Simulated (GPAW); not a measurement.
Consider SiS2 (I-42d).

```xyz
6
Lattice="-2.7100 2.7100 4.3590 2.7100 -2.7100 4.3590 2.7100 2.7100 -4.3590" Properties=species:S:1:pos:R:3 pbc="T T T"
S     4.0650    1.2314   -1.0897
S     1.4786    1.3550    5.4487
S    -1.3550    1.4786    3.2692
S     1.2314    1.3550    1.0897
Si    0.0000    2.7100    2.1795
Si    0.0000    0.0000    0.0000
```

Absorber: atom 5, with 4 S at 2.13 Å (distorted tetrahedral, site symmetry -4). Method: GPAW, LDA, full core hole (charged cell), 24-atom cell with 7.7 Å between holes, 2×2×2 k points, dipole transitions, Gaussian full width 0.9 eV up to 4 eV, rising linearly to 3.5 eV at 25 eV.

Question: What does the Si K edge look like?

Main maxima up to 24 eV above the zero (height): 1.0 eV (4.63), 8.0 eV (0.84) and 10.8 eV (0.90). A K edge sees empty p states on the absorber. The total-energy difference plus the lowest empty eigenvalue puts the zero at 1846.11 eV. One term is added: -14.86 eV, since the hole is spin-paired here and a spin-polarised one costs that much less in the free atom (computed apart). The photon energy is then 1831.25 eV. The tabulated edge of the element is 1839 eV. The functional and the charged cell's background leave an error in such absolute values: in the free atom LDA prices this hole 7.8 eV below PBE (computed apart), and PBE is itself good to a few eV.

The Si K spectrum (energy from the lowest empty level; intensity scaled to a mean of 1 over the first 20 eV; polarised curves are means over the symmetry-equivalent atoms):

```tsv
E (eV)	isotropic	ε ⊥ c	ε ∥ c
-2.00	0.00	0.00	0.00
-1.25	0.00	0.00	0.00
-0.50	0.02	0.00	0.06
0.25	0.92	0.67	1.42
1.00	4.63	4.53	4.83
1.75	2.13	1.92	2.55
2.50	1.49	1.53	1.40
3.25	1.28	1.29	1.25
4.00	0.95	1.04	0.77
4.75	0.73	0.98	0.23
5.50	0.52	0.64	0.28
6.25	0.50	0.59	0.32
7.00	0.62	0.71	0.43
7.75	0.81	0.90	0.65
8.50	0.79	0.84	0.68
9.25	0.71	0.71	0.71
10.00	0.81	0.76	0.93
10.75	0.90	0.78	1.14
11.50	0.86	0.80	0.99
12.25	0.79	0.74	0.90
13.00	0.73	0.67	0.85
13.75	0.71	0.70	0.73
14.50	0.73	0.77	0.65
15.25	0.75	0.79	0.65
16.00	0.75	0.78	0.69
16.75	0.75	0.77	0.72
17.50	0.74	0.76	0.71
18.25	0.74	0.75	0.70
19.00	0.74	0.77	0.70
19.75	0.75	0.76	0.72
20.50	0.74	0.74	0.74
21.25	0.71	0.70	0.72
22.00	0.67	0.67	0.68
22.75	0.65	0.67	0.62
23.50	0.64	0.68	0.57
24.25	0.65	0.70	0.54
25.00	0.65	0.71	0.51
25.75	0.63	0.70	0.50
26.50	0.61	0.66	0.49
27.25	0.57	0.60	0.50
28.00	0.54	0.54	0.52
28.75	0.52	0.50	0.56
29.50	0.53	0.49	0.62
30.25	0.55	0.48	0.68
```

The mesh is coarse (0.41 Å⁻¹ between points), so small maxima may be mesh ripples. The structure is a published determination, not relaxed.

What the underlying runs cost (GPAW, LDA, SiS2, cutoff 430 eV), all on 4 MPI ranks of Arm Neoverse V1, shared host:

| run | atoms | k-mesh | spectrum's k-mesh | empty bands | core hole | wall time |
| --- | --- | --- | --- | --- | --- | --- |
| SCF | 6 | 7×7×7 | – | – | – | 19 s |
| core-level spectrum | 24 | 2×2×2 | 2×2×2 | 306 | FCH | 8.5 min |

[Banner, clock and machine lines of the logs are left out without a mark of their own.]

[Logs are printed without paths, hosts, clocks, repeated set-up lines and the standing remarks that a program may print on its own settings, such as how far it seeks lower states.]

[Hosts, paths, dates, database ids (printed as entryN), source tags and the programs' standing remarks are cut or masked in the printed files.]

[Lists of maxima count a maximum above −3 eV only where it reaches 4 % of the highest in the window and stands out from its surroundings by 2 % of it (1.5 % where it reaches 55 %); shoulders and weaker maxima are passed over, and of the rest the first, up to two pre-edge ones and the few strongest are named.]
